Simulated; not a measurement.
# NiO: exchange against strain, a fit and a prediction

One exchange coupling of NiO was computed for several values of isotropic strain. Fit a simple law to all rows but one, and predict the row left out.

Calculated with an electronic-structure code; PBEsol with U = 6 eV on Ni d; plane-wave spin-polarised DFT, collinear, PAW, exchange couplings from one run's states; PAW set soft_1.

## (1) The structure

It takes space group Fm-3m (No. 225, cubic). The conventional cell has a = 4.172 Å, b = 4.172 Å, c = 4.172 Å, α = 90.00°, β = 90.00°, γ = 90.00°. Ni has 6 O at 2.09 Å nearest. Nearest to O lie 6 Ni at 2.09 Å. Farther neighbours and most contacts between anions are not listed.

## (2) The reference run

Input file input.yaml:

```yaml
crystal:
  lattice:
    - [0.0, 2.0859016414, 2.0859016414]
    - [2.0859016414, 0.0, 2.0859016414]
    - [4.1718032828, 4.1718032828, 0.0]
  atoms:
    - { symbol: Ni, position: [0.0, 0.0, 0.0], spin: 1.6 }
    - { symbol: Ni, position: [0.0, 0.0, 0.5], spin: -1.6 }
    - { symbol: O, position: [0.5, 0.5, 0.25] }
    - { symbol: O, position: [0.5, 0.5, 0.75] }
magnetization:
  spin_polarized: true
kpoints:
  mp_grid: { grid: [12, 12, 6] }
  band_path:
    path:
      - [0.0, 0.0, 0.0]
      - [0.0, 0.0, -0.5]
      - [0.3125, 0.625, 0.125]
      - [0.3125, 0.6875, 0.5]
      - [0.5, 0.5, 0.5]
      - [0.0, 0.0, 0.0]
      - [0.34375, 0.6875, 0.6875]
    npoints: 11
hamiltonian:
  xc: pbesol
  hubbard:
    sites: [{ species: Ni, l: d, u_eff: 6.0, starting_ns: occupation_matrices }]
    projectors: ortho-atomic
  pseudopotentials: { kind: paw, paw: { folder: soft_1 }, xc_functional: pbe }
scf:
  occupations: { method: fermi_dirac, width: 0.05 }
  lower_state_search: "off"
output:
  write_bands: true
  eigenstates:
    nscf_kmesh: { grid: [12, 12, 6] }
    top_band: c48
    exchange_couplings: { magnetic: [{ species: Ni }] }
checkpoint:
  read: ground.run
```

Launch:

```bash
$ dft run input.yaml --threads 4 --pin off --max-ram 8192MiB --backend cpu --events-out ev --progress --plain --runs-dir out
```

Numbers of over 12 decimals in the logs are rounded to 6 here.

What it wrote:

```text
[...]
k-point 1 ↑: bands = [... 20 lower, 11.4831, 11.4831, 12.3305, 12.3305, 16.4140, 16.6651, 16.6651, 19.7113, ... 3 higher]
  k-point 2 ↑: bands = [... 20 lower, 11.2547, 11.2547, 12.7029, 12.7029, 16.5444, 16.5444, 17.5349, 19.4401, ... 3 higher]
  k-point 97 ↓: bands = [... 20 lower, 10.7634, 10.9463, 11.6456, 11.9410, 16.4938, 16.6508, 22.9579, 23.1364, ... 3 higher]
Occupation matrices written to <dir>
[key lines of the parts left out:]
SCF converged after 18 iterations
Magnetization: 0.0000 μB (24.0000 up, 24.0000 down)
Free energy (F): -12726.523969 eV
Fermi energy:    14.361942 eV
```

It took 3.4 min on 4 threads of Intel Xeon Platinum 8488C (Sapphire Rapids), shared host; peak memory 1.4 GiB.

The state is antiferromagnetic, the couplings are taken by the formula for constrained moments, and E = −Σ J_ij e_i·e_j over ordered pairs of unit vectors. The series follows the Ni–Ni pairs at 4.17 Å that are the strongest in this run. The other runs scale the cell and the atoms with it by 1 + ε, without relaxing, and converge the same order anew.

## (3) The series

| strain ε (%) | J (meV) | mean-field temperature (K) | largest moment (μB) | cheapest rotation on the mesh | gap |
| --- | --- | --- | --- | --- | --- |
| -4 | -13.14 | 603 | 1.58 | not negative | open |
| -2 | ? | ? | ? | ? | ? |
| -1 | -10.22 | 466 | 1.63 | not negative | open |
| 0 | -9.399 | 428 | 1.64 | not negative | open |
| +1 | -8.647 | 393 | 1.65 | not negative | open |
| +2 | -7.957 | 361 | 1.66 | not negative | open |
| +4 | -6.709 | 303 | 1.68 | not negative | open |

The cheapest rotation is the lowest energy of a small turn of the moments; a negative one marks a state that is not the lowest by its couplings. Wanted: J at strain ε = -2 %.

## (4) The fit

J is a net of several terms, and no law is assured; as a first guess try a power of the distance, |J| ∝ d^(−n), a straight line of ln|J| against ln(1 + ε): ln|J| = a + b ln(1 + ε), with n = −b.

| x = ln(1 + ε) | y = ln\|J\| | x − x̄ | y − ȳ | fit |
| --- | --- | --- | --- | --- |
| -0.04082 | 2.576 | -0.0438 | 0.363 | 2.580 |
| -0.01005 | 2.324 | -0.0131 | 0.112 | 2.322 |
| 0 | 2.241 | -0.00302 | 0.0280 | 2.238 |
| 0.009950 | 2.157 | 0.00693 | -0.0553 | 2.154 |
| 0.01980 | 2.074 | 0.0168 | -0.139 | 2.072 |
| 0.03922 | 1.903 | 0.0362 | -0.309 | 1.909 |

With x̄ = 0.003017 and ȳ = 2.213, least squares gives b = Σ(x − x̄)(y − ȳ)/Σ(x − x̄)² = -8.381 and a = ȳ − b x̄ = 2.238. At x = -0.02020 the line gives y = 2.407, so J = -11.1 meV.

## (5) Outcome

```
J predicted by the fit                     : -11.1 meV
J of the withheld run                      : -11.1 meV
mean-field temperature of the withheld run : 508 K
largest moment of the withheld run         : 1.61 μB
its cheapest rotation and gap              : not negative, open
```

**Reading.** The fit predicts -11.1 meV, and the withheld run gave -11.1 meV: a miss of under 1 %. The line holds the rows used within 1 % of J. The mean exponent is n = 8.4; between neighbouring rows it runs from 8.2 to 8.8. In 7 of the 7 runs the program gave no Tyablikov temperature (mean unsettled).

**Limits.** Computed site moments are counted inside spheres whose size follows the cell. Atoms were strained with the cell and not relaxed. Temperatures are mean-field values for classical spins, which lie above the model's own transition. Against total energies, these couplings put the other orders at 106 meV («ferro +», self-consistent 118) and 116 meV («antiferro q=(0,1/2,1/2) +−», self-consistent 132) a magnetic atom above «antiferro q=(0,0,1/2) +−» (free energies at a smearing of 0.05 eV; pairs out to 8.8 Å, the last 1 Å of which moves the sums by up to 0.17 meV; q in fractions of the reciprocal vectors of the smallest cell). The cell is a database entry; whether it is the phase that this substance takes at low temperature was not checked, so the results belong to this structure alone. The program's own search for lower states was off in the run that this rests on.

[Logs and program files are shortened in this print: banners, set-up blocks, solver, clock and traceback lines can be left out without a mark of their own.]

[Logs are printed without paths, hosts, clocks, repeated set-up lines and the standing remarks that a program may print on its own settings, such as how far it seeks lower states.]

[Hosts, paths, dates, database ids (printed as entryN), source tags and the programs' standing remarks are cut or masked in the printed files.]

[Where a cell is said to come from a database of computed structures, the database is the Materials Project.]
